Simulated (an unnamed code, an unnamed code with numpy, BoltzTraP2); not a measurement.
# Carriers in RaF2, part 2 of 2

Aim: where do the bands of RaF2 have their extrema, how heavy are electrons and holes, and what Seebeck coefficient follows?

unnamed code; DFT PBEsol, scalar-relativistic, plane waves, PAW.

So far. Step 3 (Run at the given cell): At this level the gap is 5.97 eV on the k-mesh of the self-consistent run, which can miss the band edges. Step 4 (Bands over the whole zone): On this path the gap is indirect, 5.94 eV, with the valence top between K and Γ and the conduction bottom at Γ. The least direct gap is 6.11 eV.

The database entry behind the starting cell is an old determination (1936), so it need not match the best structure at ambient conditions.

## (7) Effective masses

Central differences along 13 directions give the curvature at each extremum. Two step lengths are used, which the caption names.

Contents of input.yaml:

```yaml
crystal:
  lattice:
    - [0.0, 3.184, 3.184]
    - [3.184, 0.0, 3.184]
    - [3.184, 3.184, 0.0]
  atoms:
    - { symbol: Ra, position: [0.0, 0.0, 0.0] }
    - { symbol: F, position: [0.25, 0.25, 0.25] }
    - { symbol: F, position: [0.75, 0.75, 0.75] }
kpoints:
  mp_grid: { grid: [6, 6, 6] }
hamiltonian:
  xc: pbesol
scf:
  occupations: { method: gaussian, width: 0.01 }
  n_extra_bands: 9
output:
  eigenvalues: true
  eigenstates:
    kpoints:
      - [0.0, 0.0, 0.0]
      - [0.0, 0.004053995, 0.004053995]
      - [0.004053995, 0.0, 0.004053995]
      - [0.004053995, 0.004053995, 0.0]
      - [0.002866607, 0.002866607, 0.005733214]
      - [-0.002866607, 0.002866607, 0.0]
      - [0.002866607, 0.005733214, 0.002866607]
      - [-0.002866607, 0.0, 0.002866607]
      [... 98 more points cut here ...]
checkpoint:
  read: start.run
  write: ck
  compress: false
  write_wavefunctions: false
  write_every: 100000
```

On the command line:

```
dft run input.yaml --threads 4 --pin off --max-ram 9216MiB --backend cpu --events-out ev --progress --plain --runs-dir out
```

Numbers of over 12 decimals in the logs are rounded to 6 here.

What it wrote:

```text
[...]
Crystal: 3 atoms, lattice volume = 64.558 Å³
Basis set: ecut = 540 eV, 1837 PW (Γ)
Bands: 26, of which v1, the nominal top of the filled ones, is band 17 counted from 1 (16 counted from 0)
Symmetry: 48 space group operations
[...]
k-points: 16 of 216
[...]
SCF iter   3: F=-16792.041653 eV  HF=-16792.041653 eV  |F-HF|=2.91e-11  |Δ(HF+E_count)|=  2.18e-10  Δρ=6.03e-7  dr2=2.77e-10  ethr=3.82e-12  ⟨swp⟩=1.0  Hψ=1072  notcnv=0
SCF 1 converged in 3 iterations: F = -16792.041653 eV  dr2 = 2.77e-10
[...]
SCF converged after 3 iterations
Free energy (F): -16792.041653 eV
[...]
Internal energy: -16792.041653 eV  (E = F + TS)
E sigma→0 (E₀):  -16792.041653 eV
Fermi energy:    7.622459 eV
[...]
--- Band table (eV; the first three rows and the last of 16) ---
  k-point 0: bands = [... 13 lower, 3.1845, 4.4930, 4.4930, 4.4930, 10.6069, 14.3775, 14.3775, 16.4907, ... 5 higher]
  k-point 1: bands = [... 13 lower, 3.4773, 4.2962, 4.4855, 4.4855, 11.2816, 14.2844, 14.2844, 16.0760, ... 5 higher]
  k-point 2: bands = [... 13 lower, 3.9367, 4.1174, 4.5019, 4.5019, 12.5994, 14.1958, 14.1958, 14.9489, ... 5 higher]
  k-point 15: bands = [... 13 lower, 4.2838, 4.3145, 4.3770, 4.4455, 12.0357, 14.3666, 15.1077, 15.6390, ... 5 higher]
```

The job ended after 2.5 s (4 threads of Arm Neoverse V2, shared host; peak memory 0.51 GiB; 8.9 s of CPU time).

This step gave:

```
gap                             : 5.941 eV
least direct gap at the extrema : 6.114 eV
```

Principal masses from central differences at 0.008 and 0.03 1/Å; none where several bands meet, where no mass tensor could be fitted or where the gap at the point is too small for a parabola. Band extrema:

```tsv
band	point	k1	k2	k3	valleys in the zone	degeneracy	E - E_VBM (eV)	direct gap there (eV)	m1 (m_e)	m2 (m_e)	m3 (m_e)	DOS mass of one valley (m_e)	conductivity mass (m_e)	non-parabolicity (1/eV)
conduction	Γ	0	0	0	1	1	5.941	6.114	0.412	0.412	0.412	0.412	0.412	-
valence	Γ-K 0.65	0	0.2442	-0.2442	12	1	0	8.042	2.44	3.02	7.57	3.82	3.43	-
```

Cartesian directions of the cell. Directional masses, by row:

```tsv
band	point	branch from the edge	offset from the edge (eV)	m along 100 (m_e)	m along 010 (m_e)	m along 001 (m_e)	m along 110 (m_e)	m along 101 (m_e)	m along 011 (m_e)	m along 111 (m_e)
conduction	Γ	1	0	0.412	0.412	0.412	0.412	0.412	0.412	0.412
valence	Γ-K 0.65	1	0	3.02	3.69	3.69	3.32	3.32	7.58	5.04
```

The band alignment (eV, zero at the valence-band maximum):

```tsv
	energy (eV)
conduction Γ	5.94
valence Γ-K 0.65	0.00
```

The refined gap is 5.941 eV, 28 meV under the value on the ground-state mesh, which misses an extremum. Spin–orbit coupling is left out, and with these heavy atoms it can move the edges and change the masses.

## (8) Boltzmann transport at constant relaxation time

The bands are interpolated by star functions and summed on a fine mesh. With rigid bands and one relaxation time τ, the Seebeck coefficient is free of τ and the conductivities scale with it.

This step: DFT PBEsol, scalar-relativistic, plane waves, PAW (unnamed code with numpy post-processing).

This step gave:

```
hole density-of-states mass at 300 K     : 23.3 m_e, all valleys
electron density-of-states mass at 300 K : 0.415 m_e, all valleys; rough where light
gap used                                 : 5.941 eV
```

Rigid bands, constant relaxation time; rows that the mesh does not resolve are left out; x, y and z agree. Transport, by row, the first 40 of 48 rows:

```tsv
T (K)	doping (cm^-3, + holes)	mu - E_VBM (eV)	S x (uV/K)	sigma/tau x (1/(Ω m s))	kappa_e/tau x (W/(m K s))	S² sigma/tau x (W/(m K² s))	R_H, B along z (cm³/C)	Lorenz number (1e-8 V²/K²)	conductivity mass (m_e)	minority/majority carriers	mean S with tau ~ 1/DOS (uV/K)
200	-1.00e21	6.73	-9.5	5.39e19	2.63e14	4.87e9	-0.00624	2.44	0.522	3.70e-170	-4
200	-3.00e20	6.317	-19	1.85e19	9.00e13	6.69e9	-0.0208	2.44	0.458	3.20e-159	-11.3
200	-1.00e20	6.125	-38.7	6.52e18	3.08e13	9.75e9	-0.0622	2.36	0.432	6.40e-154	-25.2
200	-3.00e19	6.022	-82	2.00e18	8.82e12	1.35e10	-0.208	2.2	0.422	8.60e-151	-57.9
200	-1.00e19	5.974	-147.4	6.72e17	2.74e12	1.46e10	-0.625	2.04	0.419	4.10e-149	-112.4
200	-3.00e18	5.942	-237.8	2.03e17	7.77e11	1.15e10	-2.08	1.92	0.417	8.80e-148	-196.1
200	-1.00e18	5.92	-328.4	6.76e16	2.54e11	7.29e9	-6.24	1.88	0.417	9.50e-147	-284.2
200	-1.00e17	5.879	-524.9	6.76e15	2.51e10	1.86e9	-62.4	1.86	0.417	1.00e-144	-479.4
200	1.00e17	0.165	1035	7.04e14	2.30e9	7.54e8	54.4	1.63	4	1.00e-144	973.5
200	1.00e18	0.1253	836.2	7.04e15	2.30e10	4.92e9	5.44	1.63	4	1.00e-146	775.1
200	3.00e18	0.1063	741.5	2.11e16	6.90e10	1.16e10	1.81	1.63	4	1.20e-147	680.4
200	1.00e19	0.0855	637.8	7.04e16	2.30e11	2.86e10	0.544	1.63	4	1.00e-148	576.8
200	3.00e19	0.0665	543.3	2.11e17	6.89e11	6.23e10	0.181	1.63	4.01	1.20e-149	482.3
200	1.00e20	0.0455	440	7.02e17	2.30e12	1.36e11	0.0543	1.63	4.01	1.00e-150	379.3
200	3.00e20	0.0258	346.7	2.10e18	6.86e12	2.52e11	0.0181	1.64	4.03	1.10e-151	286.9
200	1.00e21	0.0025	247.3	6.86e18	2.26e13	4.20e11	0.00537	1.64	4.11	8.40e-153	190.4
300	-1.00e21	6.729	-13	5.39e19	3.93e14	9.10e9	-0.00624	2.43	0.523	2.50e-113	-5.6
300	-3.00e20	6.316	-28.5	1.85e19	1.33e14	1.50e10	-0.0208	2.4	0.458	7.50e-106	-16.6
300	-1.00e20	6.123	-57.4	6.50e18	4.48e13	2.14e10	-0.0623	2.3	0.434	3.80e-102	-38
300	-3.00e19	6.017	-115.8	1.99e18	1.26e13	2.67e10	-0.208	2.1	0.424	7.70e-100	-84.4
300	-1.00e19	5.964	-191.8	6.69e17	3.93e12	2.46e10	-0.625	1.96	0.421	1.80e-98	-152.9
300	-3.00e18	5.924	-287.9	2.01e17	1.14e12	1.67e10	-2.08	1.89	0.42	2.90e-97	-244.7
300	-1.00e18	5.893	-380.3	6.72e16	3.76e11	9.72e9	-6.24	1.86	0.419	2.90e-96	-335.6
300	-1.00e17	5.832	-577.6	6.72e15	3.74e10	2.24e9	-62.4	1.85	0.419	3.00e-94	-532.3
300	1.00e17	0.265	1080	6.21e14	2.41e9	7.24e8	53.2	1.29	4.54	3.00e-94	1028
300	1.00e18	0.2055	881.1	6.21e15	2.41e10	4.82e9	5.32	1.29	4.54	3.00e-96	829.9
300	3.00e18	0.1771	786.5	1.86e16	7.24e10	1.15e10	1.77	1.29	4.54	3.40e-97	735.3
300	1.00e19	0.1459	682.7	6.21e16	2.41e11	2.89e10	0.532	1.29	4.54	3.00e-98	631.6
300	3.00e19	0.1175	588.1	1.86e17	7.23e11	6.44e10	0.177	1.3	4.54	3.40e-99	537
300	1.00e20	0.0861	484.5	6.20e17	2.41e12	1.45e11	0.0531	1.3	4.55	3.00e-100	433.6
300	3.00e20	0.0572	390.3	1.85e18	7.20e12	2.82e11	0.0177	1.3	4.57	3.30e-101	340.1
300	1.00e21	0.0241	288.1	6.08e18	2.37e13	5.04e11	0.00526	1.3	4.64	2.70e-102	239.9
400	-1.00e21	6.728	-17.3	5.38e19	5.22e14	1.61e10	-0.00624	2.42	0.523	7.60e-85	-7.3
400	-3.00e20	6.314	-37.9	1.84e19	1.75e14	2.65e10	-0.0208	2.37	0.459	4.20e-79	-22.2
400	-1.00e20	6.12	-75.1	6.47e18	5.77e13	3.65e10	-0.0624	2.23	0.435	3.50e-76	-50.9
400	-3.00e19	6.011	-144	1.98e18	1.61e13	4.11e10	-0.208	2.03	0.426	2.80e-74	-108.4
400	-1.00e19	5.951	-225.5	6.66e17	5.12e12	3.39e10	-0.624	1.92	0.423	4.80e-73	-184.3
400	-3.00e18	5.901	-324.2	2.00e17	1.50e12	2.11e10	-2.08	1.87	0.422	6.70e-72	-280.1
400	-1.00e18	5.861	-417.4	6.68e16	4.97e11	1.16e10	-6.24	1.86	0.422	6.50e-71	-372.3
400	-1.00e17	5.781	-615.1	6.68e15	4.95e10	2.53e9	-62.4	1.85	0.422	6.60e-69	-569.6
```

Mean of the diagonal. The Seebeck coefficient by p-type doping:

```tsv
p-type doping (cm^-3)	200 K (μV/K)	300 K (μV/K)	400 K (μV/K)
1.0e17	1035	1080	1105
1.0e18	836	881	906
3.0e18	742	786	812
1.0e19	638	683	708
3.0e19	543	588	613
1.0e20	440	484	510
3.0e20	347	390	415
1.0e21	247	288	312
```

The density of states has structure finer than the step of the table below, so its rows give means over 0.25 eV, whole bins alone (the curve runs from -1.5 to 7.42 eV). Peaks (eV: height): -1.020: 9.51, -0.340: 11.0, -0.100: 20.0.

Table of density of states by energy, zero at the valence-band maximum; means over each step:

```tsv
energy (eV)	density of states (states/eV/cell)
-1.25	5.35
-1.00	8.02
-0.75	7.25
-0.50	7.42
-0.25	11.8
0.00	6.92
0.25	0
0.50	0
0.75	0
1.00	0
1.25	0
1.50	0
1.75	0
2.00	0
2.25	0
2.50	0
2.75	0
3.00	0
3.25	0
3.50	0
3.75	0
4.00	0
4.25	0
4.50	0
4.75	0
5.00	0
5.25	0
5.50	0
5.75	0
6.00	0.0256
6.25	0.0720
6.50	0.106
6.75	0.141
7.00	0.185
7.25	0.788
```

Settings: bands on 16×16×16 points, 940 star functions (5 a point), sums on 99×99×99; no shift of the gap.

The thermal density-of-states mass of electrons, 0.41 mₑ, agrees with 0.41 mₑ from the curvature and the valley count.

## (9) BoltzTraP2

A public code on the same bands checks the own sums.

This step: DFT PBEsol, scalar-relativistic, plane waves, PAW; rigid bands, constant relaxation time (BoltzTraP2 26.3.1).

On the command line:

```
btp2 -vv -n 4 interpolate -m 5 -e -0.18 -E 0.18 boltztrap.boltztrap
btp2 -vv -n 4 integrate interpolation.bt2 200:401:100
```

What it wrote:

```text
[... loader messages cut ...]
INFO    │ successfully loaded a VASP calculation
INFO    │ Fermi energy: 0.280634
INFO    │ Number of independent second-order linear response tensors: 1
INFO    │ Nvalence (before BANDANA) = 34.0
INFO    │ BANDANA output
INFO    │ 11 0.113355 0.134948 True
INFO    │ 12 0.117029 0.156328 True
INFO    │ 13 0.117029 0.158688 True
INFO    │ 14 0.136788 0.165116 True
INFO    │ 15 0.159919 0.169324 True
INFO    │ 16 0.160338 0.171469 True
INFO    │ 17 0.389797 0.497817 True
INFO    │ Nvalence (after BANDANA chops off low and high lying bands) = 12.0
INFO    │ there are 145 irreducible k points in the input
INFO    │ 725 irreducible k points have been requested
INFO    │ 48 unique rotations
INFO    │ 34800 total k points in the sphere
INFO    │ 894 irreducible k points have been generated
INFO    │ the interpolation took 0.165 s
INFO    │ about to save the results to <dir>
INFO    │ saving the results took 0.0481 s
INFO    │ successfully loaded a BT2 calculation
INFO    │ Fermi energy: 0.280634
INFO    │ sucessfully loaded interpolation.bt2
INFO    │ rebuilding the bands took 0.336 s
INFO    │ computing the DOS took 0.263 s
INFO    │ smoothing the DOS took 0.000582 s
INFO    │ Temperatures: [200. 300. 400.]
INFO    │ Fermi level from DFT: 0.280634
INFO    │ Refined Fermi level: 0.280701
INFO    │ Intrinsic chemical potential for each T: [0.28070065 0.28070065 0.28070065]
INFO    │ Chemical potentials: [0.12525937 0.12557595 0.12589253 ... 0.48521199 0.48552857 0.48584516]
INFO    │ computing the FD moments took 0.351 s
INFO    │ trace output file: interpolation.trace
INFO    │ conductivity/seebeck output file: interpolation.condtens
INFO    │ Hall coefficient output file: interpolation.halltens
INFO    │ JSON output file: interpolation.btj
```

Run time: 4.2 s. Hardware: 4 threads; peak memory 0.55 GiB; 4.6 s of CPU time.

Resolved: 1.6 or more steps of the interpolation mesh to the thermal or Fermi wavevector, and some 400 points in the thermal shell; interpolated between the rows of .condtens and .halltens to the stated doping; x, y and z agree. Transport, by row:

```tsv
T (K)	doping (cm^-3, + holes)	mu - E_VBM (eV)	S x (uV/K)	sigma/tau x (1/(Ω m s))	kappa_e/tau x (W/(m K s))	R_H xyz, B along z (cm³/C)	resolved by the mesh
200	-1.00e21	6.731	-20.6	5.57e19	2.48e14	-0.00604	no
200	-3.00e20	6.316	-7.3	1.73e19	9.62e13	-0.0222	no
200	-1.00e20	6.125	-35	6.12e18	3.27e13	-0.0663	no
200	-3.00e19	6.021	-82.5	2.04e18	8.49e12	-0.203	no
200	-1.00e19	5.974	-145.6	6.86e17	2.76e12	-0.612	no
200	-1.00e18	5.92	-329.9	6.89e16	2.56e11	-6.12	no
200	1.00e18	0.1256	835.4	7.00e15	2.30e10	5.47	yes
200	1.00e19	0.0859	637.2	7.00e16	2.31e11	0.547	yes
200	3.00e19	0.0669	542.7	2.10e17	6.92e11	0.182	yes
200	1.00e20	0.0458	439.4	6.99e17	2.30e12	0.0546	yes
200	3.00e20	0.0261	346.1	2.09e18	6.88e12	0.0181	yes
200	1.00e21	0.0026	246.9	6.84e18	2.26e13	0.00539	yes
300	-1.00e21	6.73	-18.9	5.42e19	3.85e14	-0.00621	yes
300	-3.00e20	6.315	-25.6	1.81e19	1.39e14	-0.0213	no
300	-1.00e20	6.123	-57.7	6.34e18	4.59e13	-0.0638	no
300	-3.00e19	6.017	-114.8	2.00e18	1.24e13	-0.207	no
300	-1.00e19	5.964	-191.3	6.77e17	3.92e12	-0.618	no
300	-1.00e18	5.893	-380.5	6.82e16	3.74e11	-6.15	no
300	1.00e18	0.2057	880.8	6.19e15	2.42e10	5.33	yes
300	1.00e19	0.1462	682.4	6.19e16	2.42e11	0.533	yes
300	3.00e19	0.1177	587.8	1.86e17	7.26e11	0.178	yes
300	1.00e20	0.0864	484.2	6.18e17	2.42e12	0.0533	yes
300	3.00e20	0.0574	390	1.85e18	7.23e12	0.0177	yes
300	1.00e21	0.0243	287.8	6.06e18	2.38e13	0.00527	yes
400	-1.00e21	6.729	-19.5	5.38e19	5.18e14	-0.00625	yes
400	-3.00e20	6.314	-36.9	1.83e19	1.78e14	-0.0209	yes
400	-1.00e20	6.121	-75.8	6.40e18	5.83e13	-0.0631	no
400	-3.00e19	6.01	-142.8	1.98e18	1.61e13	-0.208	no
400	-1.00e19	5.951	-224.7	6.70e17	5.09e12	-0.62	yes
400	-1.00e18	5.861	-416.8	6.75e16	4.93e11	-6.18	yes
400	1.00e18	0.2904	906	5.45e15	2.26e10	5.19	yes
400	1.00e19	0.211	707.8	5.45e16	2.28e11	0.519	yes
400	3.00e19	0.1731	613.1	1.64e17	6.86e11	0.173	yes
400	1.00e20	0.1314	509.4	5.44e17	2.29e12	0.0518	yes
400	3.00e20	0.0931	414.9	1.63e18	6.84e12	0.0172	yes
400	1.00e21	0.0499	311.7	5.35e18	2.26e13	0.00512	yes
```

Where its mesh resolves the carriers it lies within 6 µV/K of the own sums, in the mean over directions.

## (10) What came out

```json
{
  "gap": "5.941 eV, indirect",
  "valence-band maximum": "Γ–K at 0.65",
  "conduction-band minimum": "Γ",
  "electron masses (mₑ)": "0.412, 0.412, 0.412",
  "hole masses (mₑ)": "2.44, 3.02, 7.57",
  "hole valleys": "12",
  "Seebeck coefficient at 300 K, n-type 1e19 cm⁻³ (x, y, z)": "-192, -192, -192 µV/K",
  "Seebeck coefficient at 300 K, p-type 1e19 cm⁻³ (x, y, z)": "683, 683, 683 µV/K"
}
```

**Reading.** RaF2 has an indirect gap of 5.94 eV at this level, from Γ–K at 0.65 to Γ, with conductivity masses of 0.41 mₑ (from the curvature) for electrons and 3.4 mₑ for holes. The conduction valley is nearly isotropic. At 1e20 cm⁻³ and 300 K the power factor over τ is larger for holes, by a factor of 6.8; equal relaxation times are assumed, which favours heavy bands. BoltzTraP2 and the finer own interpolation differ by 0 µV/K in the median over 23 shared points, 6 at most. Between 1e17 and 1e18 cm⁻³ the Seebeck coefficient of holes falls by 198 µV/K, the (k/e) ln 10 = 198 µV/K a decade of a non-degenerate gas. At 300 K and 1e18 cm⁻³ the holes give a Lorenz number of 1.29e-8 V²/K², against 1.86e-8 for one parabolic band: bands that are flat along one direction or narrow against kT pull it down (1.49e-8 in two dimensions). Holes this heavy tend to trap themselves as small polarons, for which band transport fails. Holes in wide-gap halides tend to trap themselves and hop, and such crystals are hard to dope, so the p-type rows are formal. Semilocal functionals usually give gaps that are too small, and light masses that are too light along with them. Spin–orbit coupling is left out, which can shift and split bands of the heavier elements. Heavy hole masses rest on level differences of a few meV, which the changing plane-wave count disturbs at this cutoff; they can be off by a quarter.

[Launcher and loader lines and one remark on files are left out of these logs.]

[Logs are printed without paths, hosts, clocks, repeated set-up lines and the standing remarks that a program may print on its own settings, such as how far it seeks lower states.]

[Hosts, paths, dates, database ids (printed as entryN), source tags and the programs' standing remarks are cut or masked in the printed files.]
